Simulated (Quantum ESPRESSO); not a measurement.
# PtSe2 (Sudovikovite): what a setting does to the phonons, part 6 of 7

Aim: how the phonons of PtSe2 (Sudovikovite) move with one setting, and at what cost.

Quantum ESPRESSO 7.5; DFT LDA, scalar-relativistic, plane waves, JTH PAW pseudopotentials.

So far. Step 32 (The series together: k divisions): The loosest runs are far off; in its optical modes the run next to the reference lies 0.38 cm⁻¹ from it. Step 40 (Zone-centre response, ecutrho 400 Ry): The highest optical mode lies at 221.0 cm⁻¹, and the lowest at 163.0 cm⁻¹. The relaxed cell has a = 3.744, c = 4.752 Å (conventional setting).

The database entry behind the starting cell has ideal inner coordinates that were not refined, so it need not match the best structure at ambient conditions.

## (42) Zone-centre response, ecutrho 480 Ry

It starts from a fresh copy of the ground state of step 41.

File ph.in:

```
phonons
&INPUTPH
  prefix       = 'x'
  outdir       = './tmp'
  fildyn       = 's.dyn'
  tr2_ph       = 1.0d-18
  alpha_mix(1) = 0.4
  nmix_ph      = 8
/
0.000000000000 0.000000000000 0.000000000000
```

The run is started by

```bash
OMP_NUM_THREADS=1 mpirun -n 4 ph.x -nk 4 -in ph.in > ph.out
```

What it wrote:

```text
[banners, grids, parts of the stress and lines that vanish by symmetry left out]
[banner, memory and clock lines left out]
Program PHONON v.7.5

[...]
Exchange-correlation= PW
                           (   1   4   0   0   0   0   0)
[...]
kinetic-energy cut-off    =      40.0000  Ry
     charge density cut-off    =     480.0000  Ry
     convergence threshold     =      1.0E-18
[...]
Exchange-correlation= PW
                           (   1   4   0   0   0   0   0)
[...]
q = (   0.0000000   0.0000000   0.0000000 )
     13 Sym.Ops. (with q -> -q+G )
     G cutoff =  608.6476  (  69213 G-vectors)     FFT grid: ( 50, 50, 64)
     G cutoff =  202.8825  (  13303 G-vectors)  smooth grid: ( 30, 30, 40)
     number of k points=   131  Marzari-Vanderbilt smearing, width (Ry)=  0.0200
[...]
Mode symmetry, D_3d (-3m)  point group:
[...]
Representation #   1 mode #   1
[...]
End of self-consistent calculation
[...]
Convergence has been achieved
     Representation #   6 modes #   8   9
[...]
End of self-consistent calculation
     Convergence has been achieved
[...]
q = (    0.000000000   0.000000000   0.000000000 )
[...]
freq (    1) =       0.013109 [THz] =       0.437267 [cm-1]
     freq (    2) =       0.013109 [THz] =       0.437267 [cm-1]
     freq (    3) =       0.021562 [THz] =       0.719243 [cm-1]
     freq (    4) =       4.886685 [THz] =     163.002253 [cm-1]
     freq (    5) =       4.886685 [THz] =     163.002253 [cm-1]
     freq (    6) =       6.203908 [THz] =     206.940089 [cm-1]
     freq (    7) =       6.596337 [THz] =     220.030113 [cm-1]
     freq (    8) =       6.596337 [THz] =     220.030113 [cm-1]
     freq (    9) =       6.624817 [THz] =     220.980125 [cm-1]
[...]
Mode symmetry, D_3d (-3m)  point group:
     freq (   1-   2) =          0.4  [cm-1]   --> E_u  L_3'       I
     freq (   3-   3) =          0.7  [cm-1]   --> A_2u L_2'       I
     freq (   4-   5) =        163.0  [cm-1]   --> E_g  L_3        R
     freq (   6-   6) =        206.9  [cm-1]   --> A_1g L_1        R
     freq (   7-   8) =        220.0  [cm-1]   --> E_u  L_3'       I
     freq (   9-   9) =        221.0  [cm-1]   --> A_2u L_2'       I
```

Elapsed: 8 min, on 4 MPI ranks of Arm Neoverse V1, shared host; 32 min of CPU time.

The highest optical mode lies at 221.0 cm⁻¹, +0.0 from the run before, and the lowest at 163.0 cm⁻¹.

## (43) Self-consistent run for the response, conv_thr 0.0001 Ry

File scf.in:

```
&CONTROL
  calculation = 'scf'
  prefix      = 'x'
  outdir      = './tmp'
  pseudo_dir  = './pseudo'
  tprnfor     = .true.
  tstress     = .true.
/
&SYSTEM
  ibrav       = 0
  nat         = 3
  ntyp        = 2
  ecutwfc     = 40.0
  ecutrho     = 200.0
  occupations = 'smearing'
  smearing    = 'mv'
  degauss     = 0.02
/
&ELECTRONS
  conv_thr         = 1.0d-04
  mixing_beta      = 0.7
  electron_maxstep = 100
/
ATOMIC_SPECIES
 Pt    195.0840  Pt.upf
 Se     78.9710  Se.upf
CELL_PARAMETERS angstrom
     3.744064687    0.000000000    0.000000000
    -1.872032344    3.242455132    0.000000000
     0.000000000    0.000000000    4.752239874
ATOMIC_POSITIONS crystal
 Pt     0.000000000   0.000000000   0.000000000
 Se     0.333333333   0.666666667   0.265737806
 Se     0.666666667   0.333333333   0.734262194
K_POINTS automatic
 12 12 8 0 0 0
```

The run is started by

```bash
OMP_NUM_THREADS=1 mpirun -n 4 pw.x -nk 4 -in scf.in > scf.out
```

What it wrote:

```text
[banners, grids, parts of the stress and lines that vanish by symmetry left out]
[banner, memory and clock lines left out]
Program PWSCF v.7.5

[...]
kinetic-energy cutoff     =      40.0000  Ry
     charge density cutoff     =     200.0000  Ry
     scf convergence threshold =      1.0E-04
[...]
Exchange-correlation= SLA PW NOGX NOGC
                           (   1   4   0   0   0   0   0)
[...]
12 Sym. Ops., with inversion, found
[...]
number of k points=   131  Marzari-Vanderbilt smearing, width (Ry)=  0.0200
[...]
End of self-consistent calculation
[...]
the Fermi energy is    10.4611 ev
!    total energy              =   -1092.76035707 Ry
[...]
convergence has been achieved in   5 iterations
[...]
atom    1 type  1   force =     0.00000000    0.00000000    0.00000000
     atom    2 type  2   force =     0.00000000    0.00000000   -0.00126950
     atom    3 type  2   force =     0.00000000    0.00000000    0.00126950
     Total force =     0.001795     Total SCF correction =     0.001558
[...]
total   stress  (Ry/bohr**3)                   (kbar)     P=       -8.88
[...]
XML data file, charge density, pseudopotentials, collected wavefunctions
```

Wall time 12 s (4 MPI ranks).

## (44) Zone-centre response, conv_thr 0.0001 Ry

A loose ground state leaves noise in the wavefunctions that the response inherits.

It starts from a fresh copy of the ground state of step 43.

ph.in is that of step 42.

The run is started by

```bash
OMP_NUM_THREADS=1 mpirun -n 4 ph.x -nk 4 -in ph.in > ph.out
```

What it wrote:

```text
[banners, grids, parts of the stress and lines that vanish by symmetry left out]
[banner, memory and clock lines left out]
Program PHONON v.7.5

[...]
Exchange-correlation= PW
                           (   1   4   0   0   0   0   0)
[...]
kinetic-energy cut-off    =      40.0000  Ry
     charge density cut-off    =     200.0000  Ry
     convergence threshold     =      1.0E-18
[...]
Exchange-correlation= PW
                           (   1   4   0   0   0   0   0)
[...]
q = (   0.0000000   0.0000000   0.0000000 )
     13 Sym.Ops. (with q -> -q+G )
     G cutoff =  253.6032  (  18581 G-vectors)     FFT grid: ( 32, 32, 45)
     G cutoff =  202.8825  (  13303 G-vectors)  smooth grid: ( 30, 30, 40)
     number of k points=   131  Marzari-Vanderbilt smearing, width (Ry)=  0.0200
[...]
Mode symmetry, D_3d (-3m)  point group:
[...]
Representation #   1 mode #   1
[...]
End of self-consistent calculation
     Convergence has been achieved
     Representation #   2 modes #   2   3
[...]
End of self-consistent calculation
     Convergence has been achieved
     Representation #   3 mode #   4
[...]
End of self-consistent calculation
     Convergence has been achieved
     Representation #   4 mode #   5
     Self-consistent Calculation
      iter #   1   av.it.:   6.1
      thresh= 1.000E-02 alpha_mix =  0.400 |ddv_scf|^2 =  2.924E-07
```

The job ended after 3.6 min (4 MPI ranks).

The run was cut off at its time limit.

## (45) Self-consistent run for the response, conv_thr 1e-06 Ry

Edit scf.in of step 43 so:

```diff
@@ -19,3 +19,3 @@
 &ELECTRONS
-  conv_thr         = 1.0d-04
+  conv_thr         = 1.0d-06
   mixing_beta      = 0.7
```

The run is started by

```bash
OMP_NUM_THREADS=1 mpirun -n 4 pw.x -nk 4 -in scf.in > scf.out
```

What it wrote:

```text
[banners, grids, parts of the stress and lines that vanish by symmetry left out]
[banner, memory and clock lines left out]
Program PWSCF v.7.5

[...]
kinetic-energy cutoff     =      40.0000  Ry
     charge density cutoff     =     200.0000  Ry
     scf convergence threshold =      1.0E-06
[...]
Exchange-correlation= SLA PW NOGX NOGC
                           (   1   4   0   0   0   0   0)
[...]
12 Sym. Ops., with inversion, found
[...]
number of k points=   131  Marzari-Vanderbilt smearing, width (Ry)=  0.0200
[...]
End of self-consistent calculation
[...]
the Fermi energy is    10.4563 ev
!    total energy              =   -1092.76050147 Ry
[...]
convergence has been achieved in   8 iterations
[...]
atom    1 type  1   force =     0.00000000   -0.00000000    0.00000000
     atom    2 type  2   force =    -0.00000000   -0.00000000    0.00004283
     atom    3 type  2   force =     0.00000000    0.00000000   -0.00004283
     Total force =     0.000061     Total SCF correction =     0.000020
[...]
total   stress  (Ry/bohr**3)                   (kbar)     P=        0.31
[...]
XML data file, charge density, pseudopotentials, collected wavefunctions
```

The job ended after 17 s (4 MPI ranks; 66 s of CPU time).

## (46) Linear response at Γ, conv_thr 1e-06 Ry

It starts from a fresh copy of the ground state of step 45.

ph.in is that of step 44.

The run is started by

```bash
OMP_NUM_THREADS=1 mpirun -n 4 ph.x -nk 4 -in ph.in > ph.out
```

What it wrote:

```text
[banners, grids, parts of the stress and lines that vanish by symmetry left out]
[banner, memory and clock lines left out]
Program PHONON v.7.5

[...]
Exchange-correlation= PW
                           (   1   4   0   0   0   0   0)
[...]
kinetic-energy cut-off    =      40.0000  Ry
     charge density cut-off    =     200.0000  Ry
     convergence threshold     =      1.0E-18
[...]
Exchange-correlation= PW
                           (   1   4   0   0   0   0   0)
[...]
q = (   0.0000000   0.0000000   0.0000000 )
     13 Sym.Ops. (with q -> -q+G )
     G cutoff =  253.6032  (  18581 G-vectors)     FFT grid: ( 32, 32, 45)
     G cutoff =  202.8825  (  13303 G-vectors)  smooth grid: ( 30, 30, 40)
     number of k points=   131  Marzari-Vanderbilt smearing, width (Ry)=  0.0200
[...]
Mode symmetry, D_3d (-3m)  point group:
[...]
Representation #   1 mode #   1
[...]
End of self-consistent calculation
     Convergence has been achieved
     Representation #   2 modes #   2   3
[...]
End of self-consistent calculation
     Convergence has been achieved
     Representation #   3 mode #   4
[...]
End of self-consistent calculation
     Convergence has been achieved
     Representation #   4 mode #   5
[...]
thresh= 5.258E-08 alpha_mix =  0.400 |ddv_scf|^2 =  3.829E-15
      iter #   9   av.it.:  13.3
      thresh= 6.188E-09 alpha_mix =  0.400 |ddv_scf|^2 =  9.155E-17
```

Elapsed: 4 min, on 4 MPI ranks.

The run was cut off at its time limit.

## (47) Self-consistent run for the response, conv_thr 1e-08 Ry

Edit scf.in of step 45 so:

```diff
@@ -19,3 +19,3 @@
 &ELECTRONS
-  conv_thr         = 1.0d-06
+  conv_thr         = 1.0d-08
   mixing_beta      = 0.7
```

The run is started by

```bash
OMP_NUM_THREADS=1 mpirun -n 4 pw.x -nk 4 -in scf.in > scf.out
```

What it wrote:

```text
[banners, grids, parts of the stress and lines that vanish by symmetry left out]
[banner, memory and clock lines left out]
Program PWSCF v.7.5

[...]
kinetic-energy cutoff     =      40.0000  Ry
     charge density cutoff     =     200.0000  Ry
     scf convergence threshold =      1.0E-08
[...]
Exchange-correlation= SLA PW NOGX NOGC
                           (   1   4   0   0   0   0   0)
[...]
12 Sym. Ops., with inversion, found
[...]
number of k points=   131  Marzari-Vanderbilt smearing, width (Ry)=  0.0200
[...]
End of self-consistent calculation
[...]
the Fermi energy is    10.4570 ev
!    total energy              =   -1092.76050219 Ry
[...]
convergence has been achieved in  10 iterations
[...]
atom    1 type  1   force =    -0.00000000    0.00000000    0.00000000
     atom    2 type  2   force =     0.00000000    0.00000000    0.00002242
     atom    3 type  2   force =     0.00000000    0.00000000   -0.00002242
     Total force =     0.000032     Total SCF correction =     0.000033
[...]
total   stress  (Ry/bohr**3)                   (kbar)     P=       -0.42
[...]
XML data file, charge density, pseudopotentials, collected wavefunctions
```

It took 19 s on 4 MPI ranks.

## (48) Linear response at Γ, conv_thr 1e-08 Ry

It starts from a fresh copy of the ground state of step 47.

ph.in is that of step 46.

The run is started by

```bash
OMP_NUM_THREADS=1 mpirun -n 4 ph.x -nk 4 -in ph.in > ph.out
```

What it wrote:

```text
[banners, grids, parts of the stress and lines that vanish by symmetry left out]
[banner, memory and clock lines left out]
Program PHONON v.7.5

[...]
Exchange-correlation= PW
                           (   1   4   0   0   0   0   0)
[...]
kinetic-energy cut-off    =      40.0000  Ry
     charge density cut-off    =     200.0000  Ry
     convergence threshold     =      1.0E-18
[...]
Exchange-correlation= PW
                           (   1   4   0   0   0   0   0)
[...]
q = (   0.0000000   0.0000000   0.0000000 )
     13 Sym.Ops. (with q -> -q+G )
     G cutoff =  253.6032  (  18581 G-vectors)     FFT grid: ( 32, 32, 45)
     G cutoff =  202.8825  (  13303 G-vectors)  smooth grid: ( 30, 30, 40)
     number of k points=   131  Marzari-Vanderbilt smearing, width (Ry)=  0.0200
[...]
Mode symmetry, D_3d (-3m)  point group:
[...]
Representation #   1 mode #   1
[...]
End of self-consistent calculation
     Convergence has been achieved
     Representation #   2 modes #   2   3
[...]
End of self-consistent calculation
     Convergence has been achieved
     Representation #   3 mode #   4
[...]
End of self-consistent calculation
     Convergence has been achieved
     Representation #   4 mode #   5
[...]
End of self-consistent calculation
     Convergence has been achieved
     Representation #   5 modes #   6   7
[...]
thresh= 3.263E-05 alpha_mix =  0.400 |ddv_scf|^2 =  1.621E-08
      iter #   3   av.it.:  14.8
      thresh= 1.273E-05 alpha_mix =  0.400 |ddv_scf|^2 =  1.124E-09
```

Wall time 4.6 min (4 MPI ranks).

The run was cut off at its time limit.

## (49) Ground state, conv_thr 1e-10 Ry

Edit scf.in of step 47 so:

```diff
@@ -19,3 +19,3 @@
 &ELECTRONS
-  conv_thr         = 1.0d-08
+  conv_thr         = 1.0d-10
   mixing_beta      = 0.7
```

The run is started by

```bash
OMP_NUM_THREADS=1 mpirun -n 4 pw.x -nk 4 -in scf.in > scf.out
```

What it wrote:

```text
[banners, grids, parts of the stress and lines that vanish by symmetry left out]
[banner, memory and clock lines left out]
Program PWSCF v.7.5

[...]
kinetic-energy cutoff     =      40.0000  Ry
     charge density cutoff     =     200.0000  Ry
     scf convergence threshold =      1.0E-10
[...]
Exchange-correlation= SLA PW NOGX NOGC
                           (   1   4   0   0   0   0   0)
[...]
12 Sym. Ops., with inversion, found
[...]
number of k points=   131  Marzari-Vanderbilt smearing, width (Ry)=  0.0200
[...]
End of self-consistent calculation
[...]
the Fermi energy is    10.4569 ev
!    total energy              =   -1092.76050219 Ry
[...]
convergence has been achieved in  12 iterations
[...]
atom    1 type  1   force =     0.00000000    0.00000000    0.00000000
     atom    2 type  2   force =    -0.00000000    0.00000000    0.00002668
     atom    3 type  2   force =     0.00000000   -0.00000000   -0.00002668
     Total force =     0.000038     Total SCF correction =     0.000001
[...]
total   stress  (Ry/bohr**3)                   (kbar)     P=       -0.40
[...]
XML data file, charge density, pseudopotentials, collected wavefunctions
```

The job ended after 22 s (4 MPI ranks; 86 s of CPU time).

## (50) Linear response at Γ, conv_thr 1e-10 Ry

It starts from a fresh copy of the ground state of step 49.

ph.in is that of step 48.

The run is started by

```bash
OMP_NUM_THREADS=1 mpirun -n 4 ph.x -nk 4 -in ph.in > ph.out
```

What it wrote:

```text
[banners, grids, parts of the stress and lines that vanish by symmetry left out]
[banner, memory and clock lines left out]
Program PHONON v.7.5

[...]
Exchange-correlation= PW
                           (   1   4   0   0   0   0   0)
[...]
kinetic-energy cut-off    =      40.0000  Ry
     charge density cut-off    =     200.0000  Ry
     convergence threshold     =      1.0E-18
[...]
Exchange-correlation= PW
                           (   1   4   0   0   0   0   0)
[...]
q = (   0.0000000   0.0000000   0.0000000 )
     13 Sym.Ops. (with q -> -q+G )
     G cutoff =  253.6032  (  18581 G-vectors)     FFT grid: ( 32, 32, 45)
     G cutoff =  202.8825  (  13303 G-vectors)  smooth grid: ( 30, 30, 40)
     number of k points=   131  Marzari-Vanderbilt smearing, width (Ry)=  0.0200
[...]
Mode symmetry, D_3d (-3m)  point group:
[...]
Representation #   1 mode #   1
[...]
End of self-consistent calculation
     Convergence has been achieved
     Representation #   2 modes #   2   3
[...]
End of self-consistent calculation
     Convergence has been achieved
     Representation #   3 mode #   4
[...]
End of self-consistent calculation
     Convergence has been achieved
     Representation #   4 mode #   5
[...]
End of self-consistent calculation
     Convergence has been achieved
     Representation #   5 modes #   6   7
[...]
End of self-consistent calculation
     Convergence has been achieved
     Representation #   6 modes #   8   9
     Self-consistent Calculation
      iter #   1   av.it.:   8.1
      thresh= 1.000E-02 alpha_mix =  0.400 |ddv_scf|^2 =  1.461E-06
```

Run time: 5.7 min. Hardware: 4 MPI ranks.

The run was cut off at its time limit.

## (51) Self-consistent run for the response, conv_thr 1e-12 Ry

Edit scf.in of step 49 so:

```diff
@@ -19,3 +19,3 @@
 &ELECTRONS
-  conv_thr         = 1.0d-10
+  conv_thr         = 1.0d-12
   mixing_beta      = 0.7
```

The run is started by

```bash
OMP_NUM_THREADS=1 mpirun -n 4 pw.x -nk 4 -in scf.in > scf.out
```

What it wrote:

```text
[banners, grids, parts of the stress and lines that vanish by symmetry left out]
[banner, memory and clock lines left out]
Program PWSCF v.7.5

[...]
kinetic-energy cutoff     =      40.0000  Ry
     charge density cutoff     =     200.0000  Ry
     scf convergence threshold =      1.0E-12
[...]
Exchange-correlation= SLA PW NOGX NOGC
                           (   1   4   0   0   0   0   0)
[...]
12 Sym. Ops., with inversion, found
[...]
number of k points=   131  Marzari-Vanderbilt smearing, width (Ry)=  0.0200
[...]
End of self-consistent calculation
[...]
the Fermi energy is    10.4569 ev
!    total energy              =   -1092.76050219 Ry
[...]
convergence has been achieved in  13 iterations
[...]
atom    1 type  1   force =     0.00000000   -0.00000000    0.00000000
     atom    2 type  2   force =    -0.00000000   -0.00000000    0.00002716
     atom    3 type  2   force =     0.00000000    0.00000000   -0.00002716
     Total force =     0.000038     Total SCF correction =     0.000000
[...]
total   stress  (Ry/bohr**3)                   (kbar)     P=       -0.40
[...]
XML data file, charge density, pseudopotentials, collected wavefunctions
```

It took 24 s on 4 MPI ranks.

## (52) Zone-centre response, conv_thr 1e-12 Ry

It starts from a fresh copy of the ground state of step 51.

ph.in is that of step 50.

The run is started by

```bash
OMP_NUM_THREADS=1 mpirun -n 4 ph.x -nk 4 -in ph.in > ph.out
```

What it wrote:

```text
[banners, grids, parts of the stress and lines that vanish by symmetry left out]
[banner, memory and clock lines left out]
Program PHONON v.7.5

[...]
Exchange-correlation= PW
                           (   1   4   0   0   0   0   0)
[...]
kinetic-energy cut-off    =      40.0000  Ry
     charge density cut-off    =     200.0000  Ry
     convergence threshold     =      1.0E-18
[...]
Exchange-correlation= PW
                           (   1   4   0   0   0   0   0)
[...]
q = (   0.0000000   0.0000000   0.0000000 )
     13 Sym.Ops. (with q -> -q+G )
     G cutoff =  253.6032  (  18581 G-vectors)     FFT grid: ( 32, 32, 45)
     G cutoff =  202.8825  (  13303 G-vectors)  smooth grid: ( 30, 30, 40)
     number of k points=   131  Marzari-Vanderbilt smearing, width (Ry)=  0.0200
[...]
Mode symmetry, D_3d (-3m)  point group:
[...]
Representation #   1 mode #   1
[...]
End of self-consistent calculation
[...]
Convergence has been achieved
     Representation #   6 modes #   8   9
[...]
End of self-consistent calculation
     Convergence has been achieved
[...]
q = (    0.000000000   0.000000000   0.000000000 )
[...]
freq (    1) =      -0.037495 [THz] =      -1.250704 [cm-1]
     freq (    2) =       0.036297 [THz] =       1.210721 [cm-1]
     freq (    3) =       0.036297 [THz] =       1.210721 [cm-1]
     freq (    4) =       4.887624 [THz] =     163.033596 [cm-1]
     freq (    5) =       4.887624 [THz] =     163.033596 [cm-1]
     freq (    6) =       6.204186 [THz] =     206.949382 [cm-1]
     freq (    7) =       6.596428 [THz] =     220.033141 [cm-1]
     freq (    8) =       6.596428 [THz] =     220.033141 [cm-1]
     freq (    9) =       6.624590 [THz] =     220.972549 [cm-1]
[...]
Mode symmetry, D_3d (-3m)  point group:
     freq (   1-   1) =         -1.3  [cm-1]   --> A_2u L_2'       I
     freq (   2-   3) =          1.2  [cm-1]   --> E_u  L_3'       I
     freq (   4-   5) =        163.0  [cm-1]   --> E_g  L_3        R
     freq (   6-   6) =        206.9  [cm-1]   --> A_1g L_1        R
     freq (   7-   8) =        220.0  [cm-1]   --> E_u  L_3'       I
     freq (   9-   9) =        221.0  [cm-1]   --> A_2u L_2'       I
```

Wall time 7.5 min (4 MPI ranks); 30 min of CPU time.

The highest optical mode lies at 221.0 cm⁻¹, and the lowest at 163.0 cm⁻¹; 62 response iterations.

[end of part 6 of 7]

[Host names and launcher messages were left out of these logs when they were recorded.]

[Logs are printed without paths, hosts, clocks, repeated set-up lines and the standing remarks that a program may print on its own settings, such as how far it seeks lower states.]

[Hosts, paths, dates, database ids (printed as entryN), source tags and the programs' standing remarks are cut or masked in the printed files.]
